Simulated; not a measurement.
# The energy per atom of Sr (fcc)

Aim: the relaxed structure and energy per atom of Sr (fcc), a reference for formation energies.

Calculated with an electronic-structure code; plane-wave PAW DFT, PBEsol; relaxation of a reference phase for chemical potentials; PAW set soft_1.

## 1. Starting point

Symmetry: Fm-3m, No. 225, cubic system. The conventional cell has a = 6.085 Å, b = 6.085 Å, c = 6.085 Å, α = 90.00°, β = 90.00°, γ = 90.00°. Nearest to Sr lie 12 Sr at 4.30 Å.

## 2. Reference phase

Cell and atoms are relaxed together, until forces and stress fall under their thresholds.

Sr.pbesol/input.yaml reads:

```yaml
crystal:
  lattice:
    - [0.0, 3.04235, 3.04235]
    - [3.04235, 0.0, 3.04235]
    - [3.04235, 3.04235, 0.0]
  atoms:
    - { symbol: Sr, position: [0.0, 0.0, 0.0] }
basis:
  ecutwfc: 420
  xc_grid: 2
hamiltonian:
  xc: pbesol
  pseudopotentials: { kind: paw, paw: { folder: soft_1 }, xc_functional: pbe }
kpoints:
  mp_grid: { grid: [11, 11, 11] }
scf:
  occupations: { method: fermi_dirac, width: 0.05 }
  max_iter: 150
output:
  forces: true
  stress: true
relax:
  f_tol: 0.01
  max_steps: 60
  cell: {}
checkpoint:
  write: "../Sr.pbesol.run"
  compress: false
  write_wavefunctions: false
  write_every: 100000
```

Started as:

```
dft run input.yaml --threads 8 --pin off --max-ram 13189MiB --backend cpu --events-out ev --progress --plain --runs-dir out
```

Numbers of over 12 decimals in the logs are rounded to 6 here.

The log of the run:

```text
[... repeated set-up lines and file paths are left out, and long positions are rounded to six places ...]
Engine: dft, x86_64-unknown-linux-gnu
Pseudopotentials: kind: paw
Pseudopotential: Sr, paw, valence charge 10, recommended cutoff 420 eV (normal), soft_1/Sr.paw
Functional definition: PBEsol
  exchange = pbesol_x
  correlation = pbesol_c
Crystal: 1 atoms, lattice volume = 56.319 Å³
Basis set: ecut = 420 eV, 1067 PW (Γ), exchange–correlation on 60×60×60 points (8 copies of the dense FFT grid, shifted against one another)
Bands: 9, of which v1, the nominal top of the filled ones, is band 5 counted from 1 (4 counted from 0)
Symmetry: 48 space group operations
Space group: Fm-3m (ITA 225), of the structure as read, at distance tolerance 3.8e-5 Å
k-points: 56 of 1331
Non-local potential: Sr, projectors of the file, l = 0: 3, l = 1: 2, l = 2: 2
PAW form: soft (Blöchl's): semilocal exchange-correlation on the pseudo side does not see the compensation charge
PAW frozen core: Sr, regenerated for the run's functional, and the local potential with it (the file was generated under x = pbe(κ = 0.804, μ = 0.219515), c = pbe(β = 0.066725))
PAW one-centre angular grid: Sr, 110 points (default); XC on 64 Gauss nodes
Initial density: superposition of atomic densities (chi_scale 0.1, normalization cell)
Initial wavefunctions: pseudopotential atomic-orbital guess
Functional: x = pbesol(κ = 0.804, μ = 0.123457), c = pbesol(β = 0.046)
SCF iter   1: F=—  HF=-3492.222075 eV  |F-HF|=—  |Δ(HF+E_count)|=         —  Δρ=4.65e-3  dr2=1.73e-2  ethr=3.10e-3  ⟨swp⟩=7.8  Hψ=4742  notcnv=0
preconditioner: auto → none  [metal: Δε(μ)=0.032 eV  Ē_g=3.478 eV  σ=0.050 eV  W_gap=0.16  n_scr=8 (ndim 8)  ℏωp=7.0 eV  f_vac=0.000  D(μ)=1.34/eV (n_scr^D=14)  sad-step TF]
SCF iter   2: F=—  HF=-3492.224971 eV  |F-HF|=—  |Δ(HF+E_count)|=   2.90e-3  Δρ=3.17e-3  dr2=9.37e-3  ethr=1.73e-4  ⟨swp⟩=1.6  Hψ=1008  notcnv=0
SCF iter   3: F=—  HF=-3492.225933 eV  |F-HF|=—  |Δ(HF+E_count)|=   9.62e-4  Δρ=5.75e-4  dr2=4.59e-4  ethr=9.37e-5  ⟨swp⟩=2.0  Hψ=674  notcnv=0
SCF iter   4: F=—  HF=-3492.225889 eV  |F-HF|=—  |Δ(HF+E_count)|=   4.38e-5  Δρ=1.72e-4  dr2=1.56e-5  ethr=4.59e-6  ⟨swp⟩=2.6  Hψ=747  notcnv=0
SCF iter   5: F=—  HF=-3492.225883 eV  |F-HF|=—  |Δ(HF+E_count)|=   6.09e-6  Δρ=2.08e-5  dr2=1.82e-7  ethr=1.56e-7  ⟨swp⟩=2.0  Hψ=774  notcnv=0
SCF iter   6: F=-3492.225883 eV  HF=-3492.225883 eV  |F-HF|=1.21e-9  |Δ(HF+E_count)|=   2.82e-8  Δρ=3.24e-6  dr2=3.81e-9  ethr=1.00e-9  ⟨swp⟩=5.2  Hψ=1824  notcnv=0
SCF 1 converged in 6 iterations: F = -3492.225883 eV  dr2 = 3.81e-9
  greatest PAW one-centre occupation: 0.988 electrons in one spin orbital (limit 2), on the Sr atom at site 0 (counted from 0), in its partial waves of l = 0
relax step   1: F+E_penalty+E_count = -3492.22588315 eV  Δ(F+E_penalty+E_count) = +0.000e0 eV  max|allowed force component| = 0.000e0 eV/Å  Δτ_max = 0.0000 Å  P = -0.874 GPa  Ω = 56.319 Å³  (6 SCF iters, dr2 threshold 1.00e-7 eV, accepted)
[... the SCF cycles and remarks between the steps are left out from here to the last step ...]
relax step   2: F+E_penalty+E_count = -3492.23236093 eV  Δ(F+E_penalty+E_count) = -6.478e-3 eV  max|allowed force component| = 0.000e0 eV/Å  Δτ_max = 0.0000 Å  P = -0.636 GPa  Ω = 54.952 Å³  energy of the carried Pulay correction = +1.649e-5 eV  (3 SCF iters, dr2 threshold 1.00e-7 eV, accepted)
relax step   3: F+E_penalty+E_count = -3492.23863295 eV  Δ(F+E_penalty+E_count) = -6.272e-3 eV  max|allowed force component| = 0.000e0 eV/Å  Δτ_max = 0.0000 Å  P = +0.073 GPa  Ω = 51.606 Å³  energy of the carried Pulay correction = +5.860e-5 eV  (4 SCF iters, dr2 threshold 1.00e-7 eV, accepted)
relax step   4: F+E_penalty+E_count = -3492.23869655 eV  Δ(F+E_penalty+E_count) = -6.359e-5 eV  max|allowed force component| = 0.000e0 eV/Å  Δτ_max = 0.0000 Å  P = -0.005 GPa  Ω = 51.930 Å³  energy of the carried Pulay correction = +5.441e-5 eV  (3 SCF iters, dr2 threshold 1.32e-8 eV, accepted)
Initial wavefunctions: pseudopotential atomic-orbital guess (no wavefunctions were taken with the density)
iter 1 solved again at ethr=8.19e-8 eV; its pass at ethr=3.10e-3 eV (dr2=8.19e-6 eV) is discarded
SCF iter   1: F=—  HF=-3492.238653 eV  |F-HF|=—  |Δ(HF+E_count)|=         —  Δρ=3.26e-5  dr2=8.35e-8  ethr=8.19e-8  ⟨swp⟩=4.4  Hψ=6665  notcnv=0
SCF iter   2: F=—  HF=-3492.238651 eV  |F-HF|=—  |Δ(HF+E_count)|=   1.62e-6  Δρ=1.55e-5  dr2=1.49e-8  ethr=8.35e-10  ⟨swp⟩=2.2  Hψ=777  notcnv=0
SCF iter   3: F=—  HF=-3492.238651 eV  |F-HF|=—  |Δ(HF+E_count)|=   2.00e-8  Δρ=1.46e-6  dr2=1.42e-10  ethr=1.49e-10  ⟨swp⟩=2.9  Hψ=785  notcnv=0
SCF iter   4: F=-3492.238651 eV  HF=-3492.238651 eV  |F-HF|=4.09e-12  |Δ(HF+E_count)|=  3.76e-10  Δρ=1.27e-7  dr2=1.78e-12  ethr=1.00e-12  ⟨swp⟩=7.0  Hψ=2250  notcnv=0
SCF 5 converged in 4 iterations: F = -3492.238651 eV  dr2 = 1.78e-12
relax step   5: F+E_penalty+E_count = -3492.23865120 eV  Δ(F+E_penalty+E_count) = +4.535e-5 eV  max|allowed force component| = 0.000e0 eV/Å  Δτ_max = 0.0000 Å  P = -0.006 GPa  Ω = 51.930 Å³  stress off target by 5.76e-3 GPa  SCF on the basis re-selected at this cell (its energy is not comparable with the rows above)  (4 SCF iters)
basis re-selected at this cell: Δ(F+E_penalty+E_count) = +4.535e-5 eV, ΔP = -0.000 GPa vs the last step (what re-selecting the basis moved, of the pressure what is left beyond the Pulay correction that the steps carried, after the strain that the cell walked [...]
SCF converged after 4 iterations
Free energy (F): -3492.238651 eV
Harris-Foulkes:  -3492.238651 eV  (|F-HF|=4.09e-12)
Internal energy: -3492.229701 eV  (E = F + TS)
E sigma→0 (E₀):  -3492.234176 eV
Entropy (-TS):   -0.008950 eV (-8.950 meV/atom)
Fermi energy:    5.425261 eV
--- Per-component energies (eV) ---
  E_band       = -131.615238
  E_kinetic    = 229.454510
  E_local      = -775.249897  (includes V_loc(G=0)·N_el)
  E_nonlocal   = 235.367178
  E_hartree    = 187.305422
  E_xc         = -171.648979
  E_vxc        = -152.578698  (∫ρ·V_xc dr)
  E_paw        = -2640.208583  (= ΣΔE_a)
  E_vpaw       = -43.219157  (= ΣTr[D̂ρ^β])
  E_aug_tail   = -0.000017  (compensation charges beyond the density's cutoff)
  E_ewald      = -557.383683
  E_core_change = 0.134348  (= ΣΔE_core)
  E_smearing   = -0.008950  (= −TS)
  E_closure    = 0.000000  (closes the sum)
  Σ components = -3492.238651   (vs F -3492.238651, Δ=0.00e0)
--- Forces (eV/Å), atoms counted from 1 ---
  atom   1  Sr     0.00000000     0.00000000     0.00000000
  max |Σ_I F_I| component: 4.88e-32 eV/Å
--- Stress (GPa, compression-positive) ---
       -0.005756       0.000000       0.000000
        0.000000      -0.005756       0.000000
        0.000000       0.000000      -0.005756
  P = ⅓ Tr σ = -0.0058 GPa (-0.058 kbar)
--- Relaxed structure (4 steps of the walk, 4 accepted, 1 SCFs on fresh bases) ---
  F+E_penalty+E_count = -3492.23865120 eV   max|allowed force component| = 0.000e0 eV/Å   (the final SCF, on the basis selected at the relaxed cell)
  cell:  # Å, volume = 51.9304 Å³
    - [0, 2.961173, 2.961173]
    - [2.961173, 0, 2.961173]
    - [2.961173, 2.961173, 0]
  atoms:
    - { symbol: Sr, position: [0.0, 0.0, 0.0] }
```

Elapsed: 1.1 s, on 8 threads of AMD EPYC 7B13 (Zen 3), shared host; peak memory 0.39 GiB; 5.6 s of CPU time.

Step by step:

| step | energy less that of the first step (eV) | largest force component (eV/Å) | pressure (GPa) | volume (Å³) |
| --- | --- | --- | --- | --- |
| 1 | 0.0000 | 0.0000 | -0.87 | 56.32 |
| 2 | -0.0065 | 0.0000 | -0.64 | 54.95 |
| 3 | -0.0127 | 0.0000 | 0.07 | 51.61 |
| 4 | -0.0128 | 0.0000 | -0.01 | 51.93 |
| 5* | -0.0128 | 0.0000 | -0.01 | 51.93 |

Relaxation steps marked * repeat the geometry before them on a plane-wave basis chosen anew for their cell, so energy and pressure can jump there.

| conventional cell, symmetrised | before | after | change |
| --- | --- | --- | --- |
| a (Å) | 6.085 | 5.922 | -2.7 % |
| b (Å) | 6.085 | 5.922 | -2.7 % |
| c (Å) | 6.085 | 5.922 | -2.7 % |
| volume (Å³/atom) | 56.32 | 51.93 | -7.8 % |

Final coordinates:

```xyz
1
Lattice="0.0000 2.9612 2.9612 2.9612 0.0000 2.9612 2.9612 2.9612 0.0000" Properties=species:S:1:pos:R:3 pbc="T T T"
Sr    0.0000    0.0000    0.0000
```

Numbers from this step:

| Quantity | Value |
| --- | --- |
| energy per atom on the program's zero | -3492.2342 eV |

The relaxation ends with a pressure of -0.01 GPa.

## 3. Outcome

| Item | Value |
| --- | --- |
| volume per atom, start and end | 56.32 and 51.93 Å³ |
| cell vectors at the end, lengths | 4.188, 4.188, 4.188 Å |

What this shows: The cell shrank by 7.8 % in volume. The energy per atom is on the program's own zero and has a meaning only in differences between runs alike.

[Logs are printed without paths, hosts, clocks, repeated set-up lines and the standing remarks that a program may print on its own settings, such as how far it seeks lower states.]

[Elemental Th, Pa, Ac and Ra were run at their measured lattice, without relaxation.]

[Hosts, paths, dates, database ids (printed as entryN), source tags and the programs' standing remarks are cut or masked in the printed files.]
